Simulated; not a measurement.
# O_i (8-fold void) (−1) in a 80-atom cell of Al2O3 (R-3c)

One charge state (−1) of a self-interstitial in Al2O3 (R-3c), run in a cell of 80 host atoms with 1 O put in.

Program: an electronic-structure code. Level of theory: plane-wave PAW DFT, PBEsol; relaxation and single points of a defect supercell at fixed charge in a uniform background. Results are calculated unless marked as measured.

## 1. The starting structure

The cell holds 81 atoms: 32 Al and 49 O. Cell: a = 10.280 Å, b = 10.280 Å, c = 10.280 Å, α = 55.3°, β = 55.3°, γ = 55.3°. It derives from Al2O3 (space group R-3c). Nearest the centre at fractional (0.495, 0.496, 0.009): O81 at 0.00 Å, Al63 at 1.93 Å, Al12 at 1.93 Å, O47 at 1.93 Å, O10 at 1.93 Å, O59 at 1.98 Å, O28 at 1.99 Å, O75 at 2.04 Å. The cell carries charge −1.

Known beforehand: the electronic dielectric constant, (3.30, 3.30, 3.26), and the static one, (9.72, 9.72, 11.81), from a response run on this crystal (DFPT, PBEsol) at that run's own cell.

The cell's shortest repeat is 9.5 Å.

The run is spin-polarised, with the moment locked to 1 μB.

## 2. Geometry, PBEsol

Each atom starts 0.05 Å or so off its site in a random direction. Forces are taken at one point at (¼, ¼, ¼). The cell holds 1 electron more than the neutral one, with a uniform background that keeps it neutral on the whole. The electron count is odd, so at least one spin is unpaired; this run locks the moment at 1 μB.

Input file qm1_M1.relax/input.yaml:

```yaml
crystal:
  lattice:
    - [4.77386743, 2.75619364, 8.67653806]
    - [-4.77386743, 2.75619364, 8.67653806]
    - [0.0, -5.51238729, 8.67653806]
  atoms:
    - { symbol: Al, position: [0.32396044, 0.32396044, 0.32396044] }
    - { symbol: Al, position: [0.42603956, 0.42603956, 0.42603956] }
    - { symbol: Al, position: [0.07396044, 0.07396044, 0.07396044] }
    - { symbol: Al, position: [0.17603956, 0.17603956, 0.17603956] }
    - { symbol: O, position: [0.22207012, 0.02792988, 0.375] }
    - { symbol: O, position: [0.47207012, 0.125, 0.27792988] }
    - { symbol: O, position: [0.02792988, 0.375, 0.22207012] }
    - { symbol: O, position: [0.375, 0.22207012, 0.02792988] }
    - { symbol: O, position: [0.125, 0.27792988, 0.47207012] }
    - { symbol: O, position: [0.27792988, 0.47207012, 0.125] }
    - { symbol: Al, position: [0.32396044, 0.32396044, 0.82396044] }
    - { symbol: Al, position: [0.42603956, 0.42603956, 0.92603956] }
    - { symbol: Al, position: [0.07396044, 0.07396044, 0.57396044] }
    - { symbol: Al, position: [0.17603956, 0.17603956, 0.67603956] }
    - { symbol: O, position: [0.22207012, 0.02792988, 0.875] }
    - { symbol: O, position: [0.47207012, 0.125, 0.77792988] }
    - { symbol: O, position: [0.02792988, 0.375, 0.72207012] }
    - { symbol: O, position: [0.375, 0.22207012, 0.52792988] }
    - { symbol: O, position: [0.125, 0.27792988, 0.97207012] }
    - { symbol: O, position: [0.27792988, 0.47207012, 0.625] }
    - { symbol: Al, position: [0.32396044, 0.82396044, 0.32396044] }
    - { symbol: Al, position: [0.42603956, 0.92603956, 0.42603956] }
    - { symbol: Al, position: [0.07396044, 0.57396044, 0.07396044] }
    - { symbol: Al, position: [0.17603956, 0.67603956, 0.17603956] }
    - { symbol: O, position: [0.22207012, 0.52792988, 0.375] }
    - { symbol: O, position: [0.47207012, 0.625, 0.27792988] }
    - { symbol: O, position: [0.02792988, 0.875, 0.22207012] }
    - { symbol: O, position: [0.375, 0.72207012, 0.02792988] }
    - { symbol: O, position: [0.125, 0.77792988, 0.47207012] }
    - { symbol: O, position: [0.27792988, 0.97207012, 0.125] }
    - { symbol: Al, position: [0.32396044, 0.82396044, 0.82396044] }
    - { symbol: Al, position: [0.42603956, 0.92603956, 0.92603956] }
    - { symbol: Al, position: [0.07396044, 0.57396044, 0.57396044] }
    - { symbol: Al, position: [0.17603956, 0.67603956, 0.67603956] }
    - { symbol: O, position: [0.22207012, 0.52792988, 0.875] }
    - { symbol: O, position: [0.47207012, 0.625, 0.77792988] }
    - { symbol: O, position: [0.02792988, 0.875, 0.72207012] }
    - { symbol: O, position: [0.375, 0.72207012, 0.52792988] }
    - { symbol: O, position: [0.125, 0.77792988, 0.97207012] }
    - { symbol: O, position: [0.27792988, 0.97207012, 0.625] }
    - { symbol: Al, position: [0.82396044, 0.32396044, 0.32396044] }
    - { symbol: Al, position: [0.92603956, 0.42603956, 0.42603956] }
    - { symbol: Al, position: [0.57396044, 0.07396044, 0.07396044] }
    - { symbol: Al, position: [0.67603956, 0.17603956, 0.17603956] }
    - { symbol: O, position: [0.72207012, 0.02792988, 0.375] }
    - { symbol: O, position: [0.97207012, 0.125, 0.27792988] }
    - { symbol: O, position: [0.52792988, 0.375, 0.22207012] }
    - { symbol: O, position: [0.875, 0.22207012, 0.02792988] }
    - { symbol: O, position: [0.625, 0.27792988, 0.47207012] }
    - { symbol: O, position: [0.77792988, 0.47207012, 0.125] }
    - { symbol: Al, position: [0.82396044, 0.32396044, 0.82396044] }
    - { symbol: Al, position: [0.92603956, 0.42603956, 0.92603956] }
    - { symbol: Al, position: [0.57396044, 0.07396044, 0.57396044] }
    - { symbol: Al, position: [0.67603956, 0.17603956, 0.67603956] }
    - { symbol: O, position: [0.72207012, 0.02792988, 0.875] }
    - { symbol: O, position: [0.97207012, 0.125, 0.77792988] }
    - { symbol: O, position: [0.52792988, 0.375, 0.72207012] }
    - { symbol: O, position: [0.875, 0.22207012, 0.52792988] }
    - { symbol: O, position: [0.625, 0.27792988, 0.97207012] }
    - { symbol: O, position: [0.77792988, 0.47207012, 0.625] }
    - { symbol: Al, position: [0.82396044, 0.82396044, 0.32396044] }
    - { symbol: Al, position: [0.92603956, 0.92603956, 0.42603956] }
    - { symbol: Al, position: [0.57396044, 0.57396044, 0.07396044] }
    - { symbol: Al, position: [0.67603956, 0.67603956, 0.17603956] }
    - { symbol: O, position: [0.72207012, 0.52792988, 0.375] }
    - { symbol: O, position: [0.97207012, 0.625, 0.27792988] }
    - { symbol: O, position: [0.52792988, 0.875, 0.22207012] }
    - { symbol: O, position: [0.875, 0.72207012, 0.02792988] }
    - { symbol: O, position: [0.625, 0.77792988, 0.47207012] }
    - { symbol: O, position: [0.77792988, 0.97207012, 0.125] }
    - { symbol: Al, position: [0.82396044, 0.82396044, 0.82396044] }
    - { symbol: Al, position: [0.92603956, 0.92603956, 0.92603956] }
    - { symbol: Al, position: [0.57396044, 0.57396044, 0.57396044] }
    - { symbol: Al, position: [0.67603956, 0.67603956, 0.67603956] }
    - { symbol: O, position: [0.72207012, 0.52792988, 0.875] }
    - { symbol: O, position: [0.97207012, 0.625, 0.77792988] }
    - { symbol: O, position: [0.52792988, 0.875, 0.72207012] }
    - { symbol: O, position: [0.875, 0.72207012, 0.52792988] }
    - { symbol: O, position: [0.625, 0.77792988, 0.97207012] }
    - { symbol: O, position: [0.77792988, 0.97207012, 0.625] }
    - { symbol: O, position: [0.494839, 0.495925, 0.009237] }
  host:
    repeats: [2, 2, 2]
    atoms:
      - { symbol: Al, position: [0.64792089, 0.64792089, 0.64792089] }
      - { symbol: Al, position: [0.85207911, 0.85207911, 0.85207911] }
      # ... 8 more atoms of the perfect host
total_charge: -1
basis:
  ecutwfc: 420
  xc_grid: 2
hamiltonian:
  xc: pbesol
kpoints:
  mp_grid: { grid: [1, 1, 1], shift: [0.25, 0.25, 0.25] }
magnetization:
  spin_polarized: true
  initial_magnetization: 1
  spin_locking: { lock_magnetization: hard }
scf:
  occupations: { method: fixed }
  max_iter: 80
output:
  forces: true
  charged_corrections:
    epsilon: [3.3, 3.3, 3.26]
    static_epsilon: [9.72, 9.72, 11.81]
    defect_position: [0.494839, 0.495925, 0.009237]
relax:
  f_tol: 0.02
  max_steps: 80
  random_displacement: { amplitude: 0.05, seed: 7956 }
checkpoint:
  write: "../qm1_M1.relax.run"
  compress: false
  write_wavefunctions: true
  write_every: 100000
```

The run is started by

```bash
$ dft run input.yaml --threads 8 --pin off --max-ram 22609MiB --backend cpu --events-out ev --progress --plain --runs-dir out
```

Numbers of over 12 decimals in the logs are rounded to 6 here.

Log:

```text
[... repeated set-up lines and file paths are left out, and long positions are rounded to six places ...]
Engine: dft, aarch64-unknown-linux-gnu
Pseudopotentials: kind: paw
Pseudopotential: Al, paw, valence charge 3, recommended cutoff 420 eV (normal), Al.paw
Pseudopotential: O, paw, valence charge 6, recommended cutoff 420 eV (normal), O.paw
Functional definition: PBEsol
  exchange = pbesol_x
  correlation = pbesol_c
Crystal: 81 atoms, lattice volume = 684.980 Å³
Basis set: ecut = 420 eV, 13367 PW (Γ), exchange–correlation on 144×144×144 points (8 copies of the dense FFT grid, shifted against one another)
Bands: 277, of which v1, the nominal top of the filled ones, is band 196 counted from 1 (195 counted from 0)
Symmetry: 1 space group operations
k-points: 1
Non-local potential: Al, projectors of the file, l = 0: 2, l = 1: 2, l = 2: 1
Non-local potential: O, projectors of the file, l = 0: 2, l = 1: 2, l = 2: 1
PAW form: soft (Blöchl's): semilocal exchange-correlation on the pseudo side does not see the compensation charge
PAW frozen core: Al, regenerated for the run's functional, and the local potential with it (the file was generated under x = pbe(κ = 0.804, μ = 0.219515), c = pbe(β = 0.066725))
PAW frozen core: O, regenerated for the run's functional, and the local potential with it (the file was generated under x = pbe(κ = 0.804, μ = 0.219515), c = pbe(β = 0.066725))
PAW one-centre angular grid: Al, 110 points (default); XC on 64 Gauss nodes
PAW one-centre angular grid: O, 110 points (default); XC on 64 Gauss nodes
Initial density: superposition of atomic densities (chi_scale 0.1, normalization cell, long waves kept (reshape's long-wave potential 0.17 eV rms))
Starting moments: Σ|m| = 1 μB on 81 of 81 sites
Initial wavefunctions: pseudopotential atomic-orbital guess
Functional: x = pbesol(κ = 0.804, μ = 0.123457), c = pbesol(β = 0.046)
SCF iter   1: F=—  HF=-44393.191592 eV  |F-HF|=—  |Δ(HF+E_count)|=         —  Δρ=5.81e-2 (↑5.80e-2 ↓5.81e-2)  dr2=8.58e1  dr2_m=8.96e-1  M=1.000 μB ∫|m|=1.026 μB  β_m=0.30  ethr=3.10e-3  ⟨swp⟩=5.0  Hψ=1668  notcnv=0  defer=158
preconditioner: auto → Resta (q_TF=auto, 2.485 Å⁻¹)  ε∞=3.4  [insulator: Δε(μ)=0.101 eV  Ē_g=18.269 eV  n_scr=174 (ndim 8)  ℏωp=28.1 eV  f_vac=0.000  ε∞_Penn≈3.4]
spin=Collinear: Resta preconditioning applied to the charge; magnetization (m = ρ↑ − ρ↓) channel mixes plain (no charge-response kernel on spin).
SCF iter   2: F=—  HF=-44373.945436 eV  |F-HF|=—  |Δ(HF+E_count)|=    1.92e1  Δρ=3.02e-2 (↑2.96e-2 ↓3.02e-2)  dr2=2.18e1  dr2_m=4.65e-1  M=1.000 μB ∫|m|=1.028 μB  β_m=0.44  ethr=3.10e-3  ⟨swp⟩=2.0  Hψ=931  notcnv=0  defer=159
SCF iter   3: F=—  HF=-44368.280978 eV  |F-HF|=—  |Δ(HF+E_count)|=    5.66e0  Δρ=1.34e-2 (↑1.27e-2 ↓1.34e-2)  dr2=2.09e0  dr2_m=8.60e-2  M=1.000 μB ∫|m|=1.051 μB  β_m=0.70  ethr=3.10e-3  ⟨swp⟩=2.5  Hψ=791  notcnv=0  defer=159
SCF iter   4: F=—  HF=-44367.945925 eV  |F-HF|=—  |Δ(HF+E_count)|=   3.35e-1  Δρ=1.58e-3 (↑1.58e-3 ↓1.24e-3)  dr2=4.02e-2  dr2_m=5.27e-4  M=1.000 μB ∫|m|=1.093 μB  β_m=0.65  ethr=5.34e-4  ⟨swp⟩=2.0  Hψ=724  notcnv=0  defer=159
SCF iter   5: F=—  HF=-44367.942136 eV  |F-HF|=—  |Δ(HF+E_count)|=   3.79e-3  Δρ=5.96e-4 (↑4.65e-4 ↓5.96e-4)  dr2=4.42e-3  dr2_m=1.35e-4  M=1.000 μB ∫|m|=1.085 μB  β_m=0.69  ethr=1.03e-5  ⟨swp⟩=3.5  Hψ=792  notcnv=0  defer=159
SCF iter   6: F=—  HF=-44367.944088 eV  |F-HF|=—  |Δ(HF+E_count)|=   1.95e-3  Δρ=2.01e-4 (↑1.88e-4 ↓2.01e-4)  dr2=5.88e-4  dr2_m=2.60e-5  M=1.000 μB ∫|m|=1.085 μB  β_m=0.85  ethr=1.13e-6  ⟨swp⟩=2.5  Hψ=788  notcnv=0  defer=159
SCF iter   7: F=—  HF=-44367.944597 eV  |F-HF|=—  |Δ(HF+E_count)|=   5.08e-4  Δρ=1.29e-4 (↑6.65e-5 ↓1.29e-4)  dr2=1.35e-4  dr2_m=1.97e-5  M=1.000 μB ∫|m|=1.086 μB  β_m=0.83  ethr=1.51e-7  ⟨swp⟩=2.0  Hψ=706  notcnv=0  defer=159
SCF iter   8: F=—  HF=-44367.944606 eV  |F-HF|=—  |Δ(HF+E_count)|=   9.54e-6  Δρ=5.74e-5 (↑3.37e-5 ↓5.74e-5)  dr2=2.37e-5  dr2_m=4.91e-6  M=1.000 μB ∫|m|=1.086 μB  β_m=0.88  ethr=3.44e-8  ⟨swp⟩=3.0  Hψ=896  notcnv=0  defer=159
SCF iter   9: F=—  HF=-44367.944609 eV  |F-HF|=—  |Δ(HF+E_count)|=   2.67e-6  Δρ=5.76e-5 (↑7.84e-6 ↓5.76e-5)  dr2=8.15e-6  dr2_m=5.74e-6  M=1.000 μB ∫|m|=1.086 μB  β_m=0.94  ethr=2.56e-9  ⟨swp⟩=4.0  Hψ=1351  notcnv=0
SCF iter  10: F=—  HF=-44367.944613 eV  |F-HF|=—  |Δ(HF+E_count)|=   4.40e-6  Δρ=3.19e-5 (↑1.72e-5 ↓3.19e-5)  dr2=6.17e-6  dr2_m=1.52e-6  M=1.000 μB ∫|m|=1.086 μB  β_m=0.97  ethr=2.09e-9  ⟨swp⟩=4.0  Hψ=1308  notcnv=0
SCF iter  11: F=—  HF=-44367.944615 eV  |F-HF|=—  |Δ(HF+E_count)|=   1.38e-6  Δρ=2.58e-5 (↑9.29e-6 ↓2.58e-5)  dr2=3.31e-6  dr2_m=9.28e-7  M=1.000 μB ∫|m|=1.086 μB  β_m=0.97  ethr=1.58e-9  ⟨swp⟩=4.0  Hψ=1303  notcnv=0
SCF iter  12: F=-44367.944615 eV  HF=-44367.944615 eV  |F-HF|=2.11e-7  |Δ(HF+E_count)|=   2.59e-7  Δρ=3.75e-6 (↑3.49e-6 ↓3.75e-6)  dr2=2.55e-7  dr2_m=2.25e-9  M=1.000 μB ∫|m|=1.086 μB  ethr=8.47e-10  ⟨swp⟩=4.0  Hψ=1261  notcnv=0
SCF 1 converged in 12 iterations: F = -44367.944615 eV  dr2 = 2.55e-7
  greatest PAW one-centre occupation: 0.900 electrons in one spin orbital (limit 2), on the O atom at site 80 (counted from 0), in its partial waves of l = 0
relax step   1: F+E_penalty+E_count = -44367.94461458 eV  Δ(F+E_penalty+E_count) = +0.000e0 eV  max|allowed force component| = 5.069e0 eV/Å  Δτ_max = 0.0000 Å  (12 SCF iters, dr2 threshold 1.00e-5 eV, accepted)
[... the SCF cycles and remarks between the steps are left out from here to the last step ...]
relax step   2: F+E_penalty+E_count = -44372.39321066 eV  Δ(F+E_penalty+E_count) = -4.449e0 eV  max|allowed force component| = 2.008e0 eV/Å  Δτ_max = 0.1864 Å  (6 SCF iters, dr2 threshold 1.00e-4 eV, accepted)
relax step   3: F+E_penalty+E_count = -44373.49626723 eV  Δ(F+E_penalty+E_count) = -1.103e0 eV  max|allowed force component| = 1.331e0 eV/Å  Δτ_max = 0.1513 Å  (6 SCF iters, dr2 threshold 1.00e-4 eV, accepted)
relax step   4: F+E_penalty+E_count = -44373.63798779 eV  Δ(F+E_penalty+E_count) = -1.417e-1 eV  max|allowed force component| = 2.759e-1 eV/Å  Δτ_max = 0.0935 Å  (7 SCF iters, dr2 threshold 1.00e-4 eV, accepted)
relax step   5: F+E_penalty+E_count = -44373.24321894 eV  Δ(F+E_penalty+E_count) = +3.948e-1 eV  max|allowed force component| = 1.353e0 eV/Å  Δτ_max = 0.2000 Å  (7 SCF iters, dr2 threshold 4.76e-6 eV, rejected (line search))
relax step   6: F+E_penalty+E_count = -44373.68688346 eV  Δ(F+E_penalty+E_count) = -4.890e-2 eV  max|allowed force component| = 5.402e-2 eV/Å  Δτ_max = 0.0471 Å  (10 SCF iters, accepted)
relax step   7: F+E_penalty+E_count = -44373.68791377 eV  Δ(F+E_penalty+E_count) = -1.030e-3 eV  max|allowed force component| = 2.399e-2 eV/Å  Δτ_max = 0.0070 Å  (7 SCF iters, accepted)
relax step   8: F+E_penalty+E_count = -44373.68815470 eV  Δ(F+E_penalty+E_count) = -2.409e-4 eV  max|allowed force component| = 2.465e-2 eV/Å  Δτ_max = 0.0026 Å  (6 SCF iters, accepted)
relax step   9: F+E_penalty+E_count = -44373.68836256 eV  Δ(F+E_penalty+E_count) = -2.079e-4 eV  max|allowed force component| = 2.147e-2 eV/Å  Δτ_max = 0.0047 Å  (5 SCF iters, accepted)
SCF iter   1: F=—  HF=-44373.687846 eV  |F-HF|=—  |Δ(HF+E_count)|=         —  Δρ=3.45e-4 (↑1.70e-4 ↓3.45e-4)  dr2=2.25e-4  dr2_m=2.93e-4  M=1.000 μB ∫|m|=1.094 μB  β_m=0.30  ethr=5.49e-7  ⟨swp⟩=5.0  Hψ=1078  notcnv=0  defer=159
SCF iter   2: F=—  HF=-44373.687936 eV  |F-HF|=—  |Δ(HF+E_count)|=   9.06e-5  Δρ=2.48e-4 (↑1.25e-4 ↓2.48e-4)  dr2=1.14e-4  dr2_m=1.56e-4  M=1.000 μB ∫|m|=1.094 μB  β_m=0.65  ethr=5.74e-8  ⟨swp⟩=2.0  Hψ=865  notcnv=0  defer=154
SCF iter   3: F=—  HF=-44373.688026 eV  |F-HF|=—  |Δ(HF+E_count)|=   8.99e-5  Δρ=1.96e-5 (↑1.75e-5 ↓1.96e-5)  dr2=6.08e-6  dr2_m=2.68e-7  M=1.000 μB ∫|m|=1.094 μB  β_m=0.58  ethr=2.92e-8  ⟨swp⟩=2.0  Hψ=785  notcnv=0  defer=154
SCF iter   4: F=—  HF=-44373.688533 eV  |F-HF|=—  |Δ(HF+E_count)|=   5.07e-4  Δρ=6.07e-6 (↑4.65e-6 ↓6.07e-6)  dr2=2.96e-7  dr2_m=2.46e-8  M=1.000 μB ∫|m|=1.094 μB  β_m=0.76  ethr=1.55e-9  ⟨swp⟩=2.0  Hψ=703  notcnv=0  defer=154
SCF iter   5: F=-44373.688533 eV  HF=-44373.688533 eV  |F-HF|=3.90e-8  |Δ(HF+E_count)|=   6.55e-8  Δρ=2.06e-6 (↑1.54e-6 ↓2.06e-6)  dr2=6.14e-8  dr2_m=1.77e-9  M=1.000 μB ∫|m|=1.094 μB  ethr=2.56e-11  ⟨swp⟩=4.0  Hψ=1349  notcnv=0
SCF 10 converged in 5 iterations: F = -44373.688533 eV  dr2 = 6.14e-8
relax step  10: F+E_penalty+E_count = -44373.68853306 eV  Δ(F+E_penalty+E_count) = -1.705e-4 eV  max|allowed force component| = 1.883e-2 eV/Å  Δτ_max = 0.0065 Å  (5 SCF iters, accepted)
NSCF: frozen V_eff on 1 k-points
the band table was solved once a step of the walk had ended and its energy, with any forces and stress, was formed, with the checks that follow a solve (2798 applications of the Hamiltonian). They found nothing against the state; [...]
SCF converged after 5 iterations
Magnetization: 1.0000 μB (196.0000 up, 195.0000 down)
Absolute magnetization: 1.0958 μB (∫|ρ↑−ρ↓|, with the PAW one-centre terms)
Spin contamination: 0.0024 ħ² per cell (⟨S²⟩ above its minimum at these occupations)
Per-site moments (μB) at R_I (Å): [(-8.863092062482188e-5, 0.768087), (0.000285613, 0.762589), (-2.8141931040148512e-5, 0.765042), [... 78 left out ...]
Free energy (F): -44373.688533 eV
Harris-Foulkes:  -44373.688533 eV  (|F-HF|=3.90e-8)
Internal energy: -44373.688533 eV  (E = F + TS)
E sigma→0 (E₀):  -44373.688533 eV
Fermi energy:    9.884809 (↑ 9.540611, ↓ 9.884809) eV
--- Per-component energies (eV) ---
  E_band       = 538.259608
  E_kinetic    = 9634.374361
  E_local      = -16048.185710  (includes V_loc(G=0)·N_el)
  E_nonlocal   = 2666.748787
  E_hartree    = 5920.878547
  E_xc         = -4933.056184
  E_vxc        = -5652.008030  (∫ρ·V_xc dr)
  E_paw        = -22050.597448  (= ΣΔE_a)
  E_vpaw       = -1904.553140  (= ΣTr[D̂ρ^β])
  E_aug_tail   = 0.123903  (compensation charges beyond the density's cutoff)
  E_ewald      = -19566.316347
  E_core_change = 2.341556  (= ΣΔE_core)
  E_smearing   = -0.000000  (= −TS)
  E_closure    = -0.000000  (closes the sum)
  E_deformation_potential = -18.725398  (in the stress; not in F)
  Σ components = -44373.688533   (vs F -44373.688533, Δ=0.00e0)
--- Forces (eV/Å), atoms counted from 1 ---
  atom   1  Al     0.00432529    -0.00587788     0.00563515
  atom   2  Al     0.00114946     0.00173340     0.00218798
  [... 7 atoms left out ...]
  atom  10  O     -0.00315846     0.00605624    -0.00013139
  [... 1 atom left out ...]
  atom  12  Al     0.00903282    -0.00663966     0.00721621
  [... 15 atoms left out ...]
  atom  28  O      0.00168106    -0.00233911     0.00162894
  [... 7 atoms left out ...]
  atom  36  O     -0.01304892    -0.00460376    -0.00356400
  [... 10 atoms left out ...]
  atom  47  O      0.00117374    -0.00327853    -0.00271988
  [... 11 atoms left out ...]
  atom  59  O     -0.00714471    -0.00271179    -0.00331726
  [... 3 atoms left out ...]
  atom  63  Al    -0.01590620    -0.00083605    -0.00325186
  [... 11 atoms left out ...]
  atom  75  O      0.01299444     0.00504111     0.00725009
  [... 5 atoms left out ...]
  atom  81  O      0.00043674     0.01883197    -0.01044971
  max |Σ_I F_I| component: 2.83e-5 eV/Å
--- Charged-cell corrections in eV (Makov–Payne, q = -1.000 e, ε = [9.720, 9.720, 11.810]) ---
  F (periodic)     = -44373.688533  (uncorrected; the corrections below are reported, never added to it)
  E_corr1          = +0.227441  (monopole, q²α_M/2ε̄L, of the cell on which ε is isotropic)
  F Makov-Payne    = -44373.461092  (F + E_corr1; no measured alignment; for a localised charge, not one spread in a band: unchecked)
  no potential alignment in this run, which stands beside a crystal: run the host's input off dft write-host-input, and read the two finished runs by dft place-levels (neither reads a slab, a wire or a sheet, whose cell leaves a vacuum)
--- Band table (eV) ---
  k-point 0 ↑: bands = ["-11.4830", "-10.9577", "-10.4943", "-10.4832", [... 269 left out ...] "20.7565", "20.8124", "20.8435", "20.8849"]
  k-point 0 ↓: bands = ["-11.4541", "-10.9277", "-10.4751", "-10.4630", [... 269 left out ...] "20.7602", "20.8211", "20.8470", "20.8876"]
--- Relaxed structure (10 steps of the walk, 9 accepted, 0 SCFs on fresh bases) ---
  F+E_penalty+E_count = -44373.68853306 eV   max|allowed force component| = 1.883e-2 eV/Å
  atoms:
    - { symbol: Al, position: [0.324478, 0.323652, 0.325531] }
    - { symbol: Al, position: [0.428873, 0.422510, 0.430164] }
    [... 7 atoms left out ...]
    - { symbol: O, position: [0.248320, 0.465690, 0.144741] }
    [... 1 atom left out ...]
    - { symbol: Al, position: [0.426260, 0.435686, 0.931679] }
    [... 15 atoms left out ...]
    - { symbol: O, position: [0.358575, 0.738848, 0.033288] }
    [... 7 atoms left out ...]
    - { symbol: O, position: [0.461857, 0.644771, 0.753755] }
    [... 10 atoms left out ...]
    - { symbol: O, position: [0.540478, 0.351988, 0.249899] }
    [... 11 atoms left out ...]
    - { symbol: O, position: [0.641302, 0.260130, 0.967737] }
    [... 3 atoms left out ...]
    - { symbol: Al, position: [0.573123, 0.562664, 0.070771] }
    [... 11 atoms left out ...]
    - { symbol: O, position: [0.748640, 0.532901, 0.857845] }
    [... 5 atoms left out ...]
    - { symbol: O, position: [0.497646, 0.497405, 0.005076] }
```

Wall time 1.7 min (8 threads of Arm Neoverse V2, shared host); peak memory 2.4 GiB; 12 min of CPU time.

The steps of the relaxation:

```csv
step,energy less that of the first step (eV),largest force component (eV/Å)
1,0.0000,5.0695
2,-4.4486,2.0076
3,-5.5517,1.3315
4,-5.6934,0.2759
5,-5.2986,1.3526
6,-5.7423,0.0540
7,-5.7433,0.0240
8,-5.7435,0.0246
9,-5.7437,0.0215
10,-5.7439,0.0188
```

Relaxation step 5 was tried and not accepted.

The atoms that moved most (Å, from the sites as typed, ahead of the random displacement, the mean shift of all atoms taken out):

```csv
atom,dx,dy,dz,length
O47,0.168,-0.176,0.150,0.285
O10,-0.113,-0.202,-0.142,0.271
O36,-0.145,0.166,-0.128,0.255
O75,0.101,0.188,0.124,0.247
O59,0.161,0.026,-0.051,0.171
O28,-0.161,-0.022,0.049,0.169
Al63,0.048,-0.010,-0.134,0.142
Al12,-0.047,0.002,0.134,0.142
```

The largest force component ends at 0.0188 eV/Å, within the tolerance of 0.02 eV/Å. The energy fell by 5.74 eV, counted from the randomly displaced start.

Neighbours of O81 at the end:

```csv
atom,distance (Å)
Al63,1.792
Al12,1.793
O28,2.145
O59,2.145
O10,2.229
O47,2.235
O75,2.254
O36,2.258
```

(Part 1 of 2 ends here.)

[Logs are printed without paths, hosts, clocks, repeated set-up lines and the standing remarks that a program may print on its own settings, such as how far it seeks lower states.]

[Hosts, paths, dates, database ids (printed as entryN), source tags and the programs' standing remarks are cut or masked in the printed files.]

[A defect's name tells the site on which it was built; relaxed atoms can leave that site.]

[For some hosts the program warned that the k-mesh of the response run may be too coarse for force constants and the static dielectric constant; such warnings are not shown here.]
